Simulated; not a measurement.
# Charge state 0 of H_i (bond centre, by O) in MgO (Fm-3m), part 2 of 2

Wanted: the geometry of H_i (bond centre, by O) at charge 0 in MgO (Fm-3m), and the states that it brings. We take a cell of 54 host atoms with 1 H put in.

Plane-wave PAW DFT, r2SCAN; relaxation and single points of a defect supercell.

So far: The structure; Relaxing the atoms, r2SCAN.

## 3. Levels and charges at this geometry

Level of this step: plane-wave PAW DFT, r2SCAN; single point of a neutral defect supercell on the structure relaxed with r2SCAN.

Defect states can disperse in a cell of this size, so the energy is taken again at a 2×2×2 shifted mesh, on the relaxed structure. This run also reports how far each state near the gap is spread, and the spin density at the nuclei.

The sampling is now a 2×2×2 shifted mesh.

q0_M1.point/input.yaml reads:

```yaml
crystal:
  checkpoint: "../q0_M1.relax.run"
  host: checkpoint
basis:
  ecutwfc: 500
  xc_grid: 2
hamiltonian:
  xc: r2scan
kpoints:
  mp_grid: { grid: [2, 2, 2], shift: [0.5, 0.5, 0.5] }
magnetization:
  spin_polarized: true
  initial_magnetization: 1
  spin_locking: { lock_magnetization: hard }
scf:
  occupations: { method: fermi_dirac, width: 0.01 }
  max_iter: 60
output:
  forces: true
  eigenvalues: true
  charged_corrections:
    epsilon: 3.23
    static_epsilon: 10.09
    defect_position: [0.416667, 0.583333, 0.583333]
  eigenstates: { localisation: true }
  populations: true
  efg: {}
checkpoint:
  read: "../q0_M1.relax.run"
  write: "../q0_M1.point.run"
  compress: false
  write_wavefunctions: false
  write_every: 100000
```

Started as:

```console
$ dft run input.yaml --threads 4 --pin off --max-ram 7536MiB --backend cpu --events-out ev --progress --plain --runs-dir out
```

Numbers of over 12 decimals in the logs are rounded to 6 here.

What it wrote:

```text
[...]
crystal.checkpoint: the structure is that of <dir>, a `relax` run, at its step 15: its result, under r2scan at a charge of 0 e; 55 atoms read, 0 with a starting moment; crystal.structure_sha256 for this input is
[...]
Crystal: 55 atoms, lattice volume = 501.666 Å³
Basis set: ecut = 500 eV, 12675 PW (Γ), exchange–correlation on 144×144×144 points (8 copies of the dense FFT grid, shifted against one another)
Bands: 272, of which v1, the nominal top of the filled ones, is band 217 counted from 1 (216 counted from 0)
Symmetry: 1 space group operations
[...]
k-points: 4 of 8 (time reversal used)
[...]
Stability of the state it starts from, as read at its close in the collinear treatment: not read, because the mixer in use, unlike msr1, does not test its closes by its own steps (another_mixer); its run was given moments
Starting moments: Σ|m| = 1 μB on 55 of 55 sites; this step starts from the density that it was given
[...]
SCF iter   9: F=-67466.958085 eV  HF=-67466.958085 eV  |F-HF|=1.35e-9  |Δ(HF+E_count)|=   2.46e-9  Δρ=1.14e-6 (↑1.14e-6 ↓1.12e-6)  dr2=1.71e-8  dr2_τ=4.02e-10  dr2_m=8.71e-11  M=1.000 μB ∫|m|=1.154 μB  ethr=1.17e-11  ⟨swp⟩=3.0  Hψ=4273  notcnv=0
SCF 1 converged in 9 iterations: F = -67466.958085 eV  dr2 = 1.71e-8
[...]
this state was not tested for a lower state beside it, because the mixer in use, unlike msr1, does not test its closes by its own steps (another_mixer; see scf.mixing.algorithm and scf.lower_state_search)
SCF converged after 9 iterations
Magnetization: 1.0000 μB (217.0000 up, 216.0000 down)
Absolute magnetization: 1.1527 μB (∫|ρ↑−ρ↓|, with the PAW one-centre terms)
[...]
Per-site moments (μB) at R_I (Å): [(-2.9105953565521673e-5, 0.866392), (-0.000688021, 0.858622), (-2.8620402126699697e-5, 0.866442), [... 52 left out ...]
Free energy (F): -67466.958085 eV
[...]
Internal energy: -67466.958085 eV  (E = F + TS)
E sigma→0 (E₀):  -67466.958085 eV
Fermi energy:    11.236804 (↑ 12.157791, ↓ 10.023777) eV
[...]
--- Forces (eV/Å), atoms counted from 1 ---
  atom   1  Mg    -0.00202860    -0.00193337     0.00291471
  atom   2  O     -0.00090846     0.00205172    -0.01043414
  [... 9 atoms left out ...]
  atom  12  O      0.03763486    -0.03603599    -0.03839721
  [... 3 atoms left out ...]
  atom  16  O     -0.00030580    -0.00960588    -0.00018218
  [... 11 atoms left out ...]
  atom  28  O     -0.02906923    -0.02847845     0.03971083
  atom  29  Mg     0.01939628     0.02239908     0.02343519
  [... 3 atoms left out ...]
  atom  33  Mg     0.00031746     0.00694810    -0.00489885
  atom  34  O     -0.00042416     0.00016821     0.00747201
  atom  35  Mg    -0.02209949     0.02752673    -0.01869649
  [... 11 atoms left out ...]
  atom  47  Mg     0.02692682    -0.02220564    -0.02189258
  [... 3 atoms left out ...]
  atom  51  Mg     0.00566340     0.00524655    -0.00692165
  [... 3 atoms left out ...]
  atom  55  H      0.00485198     0.00361411    -0.01480016
  max |Σ_I F_I| component: 2.96e-2 eV/Å
--- PAW observables at the nuclei: V_zz in 10²¹ V/m², potentials from the cell's mean, atoms counted from 1 ---
  [... 22 lines on atoms farther from the defect left out ...]
  atom  12  O  V_zz =    +0.396515   η = 0.0251   by run symmetry: allowed
            electrostatic potential = -624.439915 V   contact ρ = 2150.540921 e/Å³   contact ρ_s (e/Å³): all electrons +0.962474, valence +1.146481
  [... 6 lines on atoms farther from the defect left out ...]
  atom  16  O  V_zz =    +0.099967   η = 0.2411   by run symmetry: allowed
[...]
atom  28  O  V_zz =    +0.448688   η = 0.0013   by run symmetry: allowed
[...]
atom  29  Mg V_zz =    -0.279104   η = 0.0151   by run symmetry: allowed
[...]
atom  33  Mg V_zz =    -0.351965   η = 0.0798   by run symmetry: allowed
[...]
atom  34  O  V_zz =    +0.094081   η = 0.2555   by run symmetry: allowed
[...]
atom  35  Mg V_zz =    -0.297793   η = 0.0303   by run symmetry: allowed
[...]
atom  47  Mg V_zz =    -0.294600   η = 0.0332   by run symmetry: allowed
[...]
atom  51  Mg V_zz =    -0.345380   η = 0.0804   by run symmetry: allowed
[...]
atom  55  H  V_zz =    -0.019865   η = 0.9977   by run symmetry: allowed
[...]
--- Band table (eV; the first three rows and the last of 8) ---
[...]
[... further k-points left out ...]
--- Löwdin populations: 55 sites ---
  site symbol       q [e]    m [muB]
     0     Mg      8.4373     0.0000
     1      O      7.4195    -0.0005
  [... 9 atoms left out ...]
    11      O      7.3746     0.1040
  [... 3 atoms left out ...]
    15      O      7.4195    -0.0005
  [... 11 atoms left out ...]
    27      O      7.3728     0.1073
    28     Mg      8.4277    -0.0040
  [... 3 atoms left out ...]
    32     Mg      8.4366     0.0002
    33      O      7.4195    -0.0005
    34     Mg      8.4275    -0.0040
  [... 11 atoms left out ...]
    46     Mg      8.4275    -0.0040
  [... 3 atoms left out ...]
    50     Mg      8.4367     0.0002
  [... 3 atoms left out ...]
    54      H      1.2783     0.5782
  spilling = 0.008747 (of n_electrons = 433.000000)
```

Run time: 54 s. Hardware: 4 threads of Intel Xeon 6975P-C (Granite Rapids), shared host; peak memory 4.1 GiB; 3.4 min of CPU time.

Under r2SCAN at a 2×2×2 shifted mesh the largest force component on this structure is 0.04 eV/Å.

From eigenstates.tsv, first k-point; energies on the run's zero. The participation number counts the atoms that a state is spread over, of 55; bands count from 0.

```
spin  band  energy (eV)  occupation  participation  largest share on  share
down   210        7.301        1.00           22.1               O28   0.11
down   211        7.379        1.00           27.8               O30   0.07
down   212        7.478        1.00           30.0               O54   0.05
down   213        7.479        1.00           29.9               O28   0.05
down   214        7.786        1.00           28.5               O54   0.06
down   215        7.786        1.00           28.4               O28   0.06
down   216       12.255        0.00            4.8               H55   0.41
down   217       14.193        0.00           52.4               H55   0.04
down   218       15.956        0.00           53.2                O4   0.02
down   219       16.607        0.00           50.0               O24   0.03
down   220       16.608        0.00           50.0               O28   0.03
  up   211        7.332        1.00           31.8                O4   0.04
  up   212        7.444        1.00           29.8               O26   0.05
  up   213        7.444        1.00           29.8               O48   0.05
  up   214        7.745        1.00           30.1               O26   0.04
  up   215        7.745        1.00           30.1               O48   0.04
  up   216       10.054        1.00            5.1               H55   0.36
  up   217       14.097        0.00           53.5                O4   0.02
  up   218       15.930        0.00           53.3                O2   0.02
  up   219       16.584        0.00           49.5               O24   0.03
  up   220       16.584        0.00           49.5               O28   0.04
  up   221       16.636        0.00           51.4               O30   0.03
```

Under r2SCAN at the first k-point of a 2×2×2 shifted mesh, the highest filled state is spin up, spread over 5 of 55 atoms, and the lowest empty one, 2.20 eV above it, is spin down, spread over 5 of 55 atoms.

Löwdin populations of the atoms near the centre, and their excess over far atoms of the same element, which can also hold differences between inequivalent host sites (the log counts sites from 0):

| atom | distance from the centre (Å) | electrons | excess |
| --- | --- | --- | --- |
| Mg35 | 1.08 | 8.428 | -0.010 |
| O28 | 1.11 | 7.373 | -0.048 |
| H55 | 1.45 | 1.278 | - |
| Mg29 | 2.36 | 8.428 | -0.010 |
| Mg47 | 2.37 | 8.428 | -0.010 |
| O16 | 2.37 | 7.419 | -0.001 |
| O34 | 2.37 | 7.419 | -0.001 |
| Mg33 | 2.38 | 8.437 | -0.001 |

The largest moments in the atoms' spheres: H55 0.45, O30 0.11, O28 0.11, O12 0.11, O24 0.11, O26 0.00 μB.

Contact couplings A = (2/3) μ0 ge μB gN μN ρs / (2S h), for each element's most abundant magnetic isotope:

| atom | isotope | distance from the centre (Å) | contact spin density (e/Å³) | A (MHz) |
| --- | --- | --- | --- | --- |
| H55 | 1H | 1.45 | 1.87 | 1237.1 |
| O28 | 17O | 1.11 | 0.987 | -88.6 |
| O30 | 17O | 2.42 | 0.982 | -88.2 |
| O12 | 17O | 2.41 | 0.962 | -86.5 |
| O24 | 17O | 3.22 | 0.962 | -86.4 |
| O26 | 17O | 3.80 | 0.0416 | -3.7 |
| O44 | 17O | 3.80 | 0.0414 | -3.7 |
| O32 | 17O | 3.18 | 0.0414 | -3.7 |
| O48 | 17O | 4.81 | 0.0408 | -3.7 |
| O36 | 17O | 4.33 | 0.0407 | -3.7 |

From the caveats of place-levels on the r2SCAN run of this state at a 2×2×2 shifted mesh, each cut to its opening words:

- charge 0 (1 μB): its alignment with the host at atomic sites is doubtful: the cell is too small to show whether the defect's potential has decayed: take a larger one
- charge 0 (1 μB): flagged: stability check not made

## 4. Results

* charge: 0
* total moment: 1.00 μB, locked in the input
* energy gained in the first finished relaxation of this state as set up: 8.24 eV, from the start as set up
* largest displacement from the places given at the start: 1.45 Å
* neighbours of H55: Mg 1.86, Mg 1.86, Mg 1.86, Mg 1.86, O 1.92, O 1.92, O 1.92, O 1.92 Å
* highest filled state at the first k-point: spin up, spread over 5 of 55 atoms
* lowest empty state at the first k-point: 2.20 eV above it, spin down, spread over 5 of 55 atoms
* largest moment in an atom's sphere: 0.45 μB on H55
* largest contact hyperfine coupling: 1237 MHz (1H, H55)

**Reading.** At charge 0 the cell relaxes by 8.24 eV from its start (a figure that depends in part on that start) in its first finished relaxation; after the last one (r2SCAN) atoms stand up to 1.45 Å from the places given at the start; at the first k-point the highest filled state is spread over 5 of 55 atoms and the lowest empty one lies 2.20 eV above it. place-levels (r2SCAN) holds charge 0 at 1 μB, and puts (+1/0) at 4.51 eV (no change of the lowest state) and (0/−1) at 3.72 eV (no change of the lowest state) above the valence top, with a gap of 5.68 eV. The energy fell by 8.239 eV from the randomly displaced start; against the sites as typed, H55 ends farthest off, by 1.45 Å. H55 ends 1.45 Å from where it was put, so the defect's name tells the start alone. Limits: the images are only 8.9 Å apart; r2SCAN makes the gap too small and tends to spread out bound carriers.

[Logs are printed without paths, hosts, clocks, repeated set-up lines and the standing remarks that a program may print on its own settings, such as how far it seeks lower states.]

[Hosts, paths, dates, database ids (printed as entryN), source tags and the programs' standing remarks are cut or masked in the printed files.]

[A defect's name tells the site on which it was built; relaxed atoms can leave that site.]

[For some hosts the program warned that the k-mesh of the response run may be too coarse for force constants and the static dielectric constant; such warnings are not shown here.]
